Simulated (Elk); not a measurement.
# Does SrCrO3 carry moments in Elk?, part 2 of 2

Wanted: the moments of SrCrO3 and the energy gained by spin polarisation.

Elk 11.2.3 (patched build); LDA (Perdew-Wang); all-electron APW+lo, Dirac cores, scalar-relativistic bands.

So far. Step 2 (Order 1, typed as ferro +): After 21 cycles the largest moment stands at 1.61 μB.

**3. Run 2 (no spin polarisation)**

This run holds no moments, which gives a state to set the others against.

elk.in

```
tasks
  0

xctype
  3

rgkmax
  7.0

nempty
  14

swidth
  0.002

epsengy
  1e-05

maxscl
  100

lmaxi
  3

sppath
  './'

avec
  7.35708930730 0.00000000000 0.00000000000
  0.00000000000 7.35708930730 0.00000000000
  0.00000000000 0.00000000000 7.35708930730

atoms
  3
  'Sr.in'
  1
  0.5000000000 0.5000000000 0.5000000000   0.000000 0.000000 0.000000
  'Cr.in'
  1
  0.0000000000 0.0000000000 0.0000000000   0.000000 0.000000 0.000000
  'O.in'
  3
  0.5000000000 0.0000000000 0.0000000000   0.000000 0.000000 0.000000
  0.0000000000 0.5000000000 0.0000000000   0.000000 0.000000 0.000000
  0.0000000000 0.0000000000 0.5000000000   0.000000 0.000000 0.000000

ngridk
  6 6 6
```

Run with:

```bash
$ OMP_NUM_THREADS=2 elk
```

Numbers of over 12 decimals in the logs are rounded to 6 here.

The log of the run:

```text
┌─────────────────────────┐
│ Elk code version 11.2.3 │
└─────────────────────────┘

All units are atomic (Hartree, Bohr, etc.)

┌─────────────────────────────────────────────────┐
│ Ground-state run starting from atomic densities │
└─────────────────────────────────────────────────┘

Lattice vectors :
   7.357089307       0.000000000       0.000000000
   0.000000000       7.357089307       0.000000000
   0.000000000       0.000000000       7.357089307

Species : 1 (Sr)
 parameters loaded from : Sr.in
 name : strontium
 nuclear charge    :   -38.00000000
 electronic charge :    38.00000000
 atomic mass :    159721.4892
 muffin-tin radius :    2.600000000
 number of radial points in muffin-tin :    597
 inner part over the whole radius :   0.9909106339E-02
 number on inner part of muffin-tin    :    424
 approximate nuclear radius :   0.8067967193E-04
 number of mesh points to nuclear radius :    208
 atomic positions (lattice), magnetic fields (Cartesian) :
  1 :   0.00000000  0.00000000  0.00000000    0.00000000  0.00000000  0.00000000

Species : 2 (Cr)
 parameters loaded from : Cr.in
 name : chromium
 nuclear charge    :   -24.00000000
 electronic charge :    24.00000000
 atomic mass :    94783.09202
 muffin-tin radius :    2.073454088
 number of radial points in muffin-tin :    497
 inner part over the whole radius :   0.9978945515E-02
 number on inner part of muffin-tin    :    349
 approximate nuclear radius :   0.6987106690E-04
 number of mesh points to nuclear radius :    166
 atomic positions (lattice), magnetic fields (Cartesian) :
  1 :   0.50000000  0.50000000  0.50000000    0.00000000  0.00000000  0.00000000

Species : 3 (O)
 parameters loaded from : O.in
 name : oxygen
 nuclear charge    :   -8.000000000
 electronic charge :    8.000000000
 atomic mass :    29165.12205
 muffin-tin radius :    1.555090566
 number of radial points in muffin-tin :    297
 inner part over the whole radius :   0.9680561950E-02
 number on inner part of muffin-tin    :    203
 approximate nuclear radius :   0.5115538663E-04
 number of mesh points to nuclear radius :     88
 atomic positions (lattice), magnetic fields (Cartesian) :
  1 :   0.00000000  0.50000000  0.50000000    0.00000000  0.00000000  0.00000000
  2 :   0.50000000  0.00000000  0.50000000    0.00000000  0.00000000  0.00000000
  3 :   0.50000000  0.50000000  0.00000000    0.00000000  0.00000000  0.00000000

Total number of atoms per unit cell :    5
Total muffin-tin volume :    158.2201399
 ratio of muffin-tin to unit cell volume :   0.3973229766

Spin treatment :
 spin-unpolarised

Number of Bravais lattice symmetries :   48
Number of crystal symmetries         :   48
Crystal has inversion symmetry
Real symmetric eigensolver will be used

k-point grid :      6     6     6
k-point offset :    0.000000000       0.000000000       0.000000000
k-point set is reduced with full crystal symmetry group
Total number of k-points :       20

Muffin-tin radius times maximum |G+k| :    7.000000000
 using average radius
Maximum |G+k| for APW functions       :    3.747834641
Maximum (1/2)|G+k|²                   :    7.023132248
Maximum |G| for potential and density :    12.00000000
Constant for pseudocharge density :    8
 order of it for each species :   15  15  15
 order of it for pair densities of each species (exact exchange by exxq0 0: 15) :   15  12   5
Radial integration step length :    1

G-vector grid sizes :     30    30    30
Number of G-vectors :    11633

Maximum angular momentum used for
 APW functions            :    8
 outer part of muffin-tin :    6
 inner part of muffin-tin :    3

Number of empty states         :     70
Total number of valence states :     92
Total number of core states    :     44

Third-order local-orbitals added for an l without core states : T
Total number of local-orbitals :     55

Exchange-correlation functional :      3     0     0
 Perdew-Wang/Ceperley-Alder, Phys. Rev. B 45, 13244 (1992)
 gradient requirement :    0
 local density approximation (LDA)

Smearing type :    3
 Fermi-Dirac
Smearing width :   0.2000000000E-02
Effective electronic temperature (K) :    631.5500496

Mixing type :    3
 Broyden mixing, J. Phys. A: Math. Gen. 17, L317 (1984)

Kohn-Sham potential initialised from atomic data

┌──────────────────────────────┐
│ Self-consistent loop started │
└──────────────────────────────┘

┌─────────────────┐
│ Loop number : 1 │
└─────────────────┘

Energies :
 Fermi                       :     0.278972
 sum of occupied eigenvalues :     -2596.0345904599
 electron kinetic            :      4548.2662390616
 core electron kinetic       :      4355.3757074068
 Coulomb                     :     -8825.3980114206
 Coulomb potential           :     -6922.9371791962
 nuclear-nuclear             :     -620.86754846010
 electron-nuclear            :     -9500.2875244767
 Hartree                     :      1295.7570615162
 Madelung                    :     -5363.9294218225
 xc potential                :     -221.36365032529
 exchange                    :     -165.19314902782
 correlation                 :     -7.193237
 electron entropic           :    -0.16184178960730E-02
 total energy                :     -4449.5197770941

Density of states at Fermi energy :    126.2929667
 (states/Hartree/unit cell)

Estimated indirect band gap :   0.1111086617E-02
 from k-point 8 to k-point 8
Estimated direct band gap   :   0.1111086617E-02
 at k-point 8

Charges :
 core                        :    44.00000000
 valence                     :    42.00000000
 interstitial                :    6.855353675
 muffin-tins (core leakage)
  species : 1 (Sr)
   atom 1                    :    35.92239932     (  0.2479066919E-04)
  species : 2 (Cr)
   atom 1                    :    20.36961719     ( -0.3443208071E-05)
  species : 3 (O)
   atom 1                    :    7.617543271     ( -0.4140856944E-05)
   atom 2                    :    7.617543271     ( -0.4140856944E-05)
   atom 3                    :    7.617543271     ( -0.4140856944E-05)
 total in muffin-tins        :    79.14464633
 total calculated charge     :    85.99937401
 total charge                :    86.00000000
 error                       :   0.6259886383E-03

[... earlier loops left out ...]

┌──────────────────┐
│ Loop number : 19 │
└──────────────────┘

Energies :
 Fermi                       :     0.274092
 sum of occupied eigenvalues :     -2589.2375951256
 electron kinetic            :      4553.7765852193
 core electron kinetic       :      4355.3810530417
 Coulomb                     :     -8831.0643388143
 Coulomb potential           :     -6914.7939208352
 nuclear-nuclear             :     -620.86754846010
 electron-nuclear            :     -9519.8884314701
 Hartree                     :      1309.6916411158
 Madelung                    :     -5373.6673783968
 xc potential                :     -228.22025950974
 exchange                    :     -165.22446776298
 correlation                 :     -7.187657
 electron entropic           :    -0.21321275739792E-02
 total energy                :     -4449.7020103370

Density of states at Fermi energy :    173.4710475
 (states/Hartree/unit cell)

Estimated indirect band gap :   0.9642703416E-03
 from k-point 8 to k-point 9
Estimated direct band gap   :   0.2468039308E-02
 at k-point 8

Charges :
 core                        :    44.00000000
 valence                     :    42.00000000
 interstitial                :    7.191716569
 muffin-tins (core leakage)
  species : 1 (Sr)
   atom 1                    :    35.99357616     (  0.2370626884E-04)
  species : 2 (Cr)
   atom 1                    :    21.92498453     ( -0.3443308833E-05)
  species : 3 (O)
   atom 1                    :    6.963240912     ( -0.4138234293E-05)
   atom 2                    :    6.963240912     ( -0.4138234293E-05)
   atom 3                    :    6.963240912     ( -0.4138234293E-05)
 total in muffin-tins        :    78.80828343
 total calculated charge     :    85.99967507
 total charge                :    86.00000000
 error                       :   0.3249283252E-03

┌──────────────────────────────┐
│ Self-consistent loop stopped │
└──────────────────────────────┘

Wrote STATE.OUT
```

It took 21 s on 2 threads of Arm Neoverse V2, shared host; peak memory 0.09 GiB.

Numbers from this step:

```
density of states at the Fermi level : 6.375 states/eV/cell
final state                          : non-magnetic (no spin polarisation)
```

It lies 90.0 meV a seeded atom over the first start.

**4. Ranking**

These are free energies at a smearing of 0.0544 eV, so its entropy term is in the differences. They are divided by the number of seeded atoms, so that cells of unlike size compare.

Orders:

```
               start    final state  typed order kept  energy over the lowest (meV a seeded atom)  largest sphere moment (μB)  net moment (μB a primitive cell)  DOS at the Fermi level (states/eV a primitive cell)  mesh matched  CPU time (s)
             ferro +  ferromagnetic               yes                                           0                       1.608                             1.842                                                3.166           yes         255.7
no spin polarisation   non-magnetic                 -                                       90.03                           0                                 0                                                6.375           yes          39.7
```

**5. Results**

- lower run: with moments
- largest site moment: 1.61 μB
- energy gained by spin polarisation: 90.0 meV a seeded atom

In words: The crystal holds moments, up to 1.61 μB, and gains 90.0 meV a seeded atom by them. No antiferromagnetic order was tried, so the session says nothing on how the moments order.

[Logs and program files are shortened in this print: banners, set-up blocks, solver, clock and traceback lines can be left out without a mark of their own.]

[Logs are printed without paths, hosts, clocks, repeated set-up lines and the standing remarks that a program may print on its own settings, such as how far it seeks lower states.]

[Hosts, paths, dates, database ids (printed as entryN), source tags and the programs' standing remarks are cut or masked in the printed files.]

[Where a cell is said to come from a database of computed structures, the database is the Materials Project.]
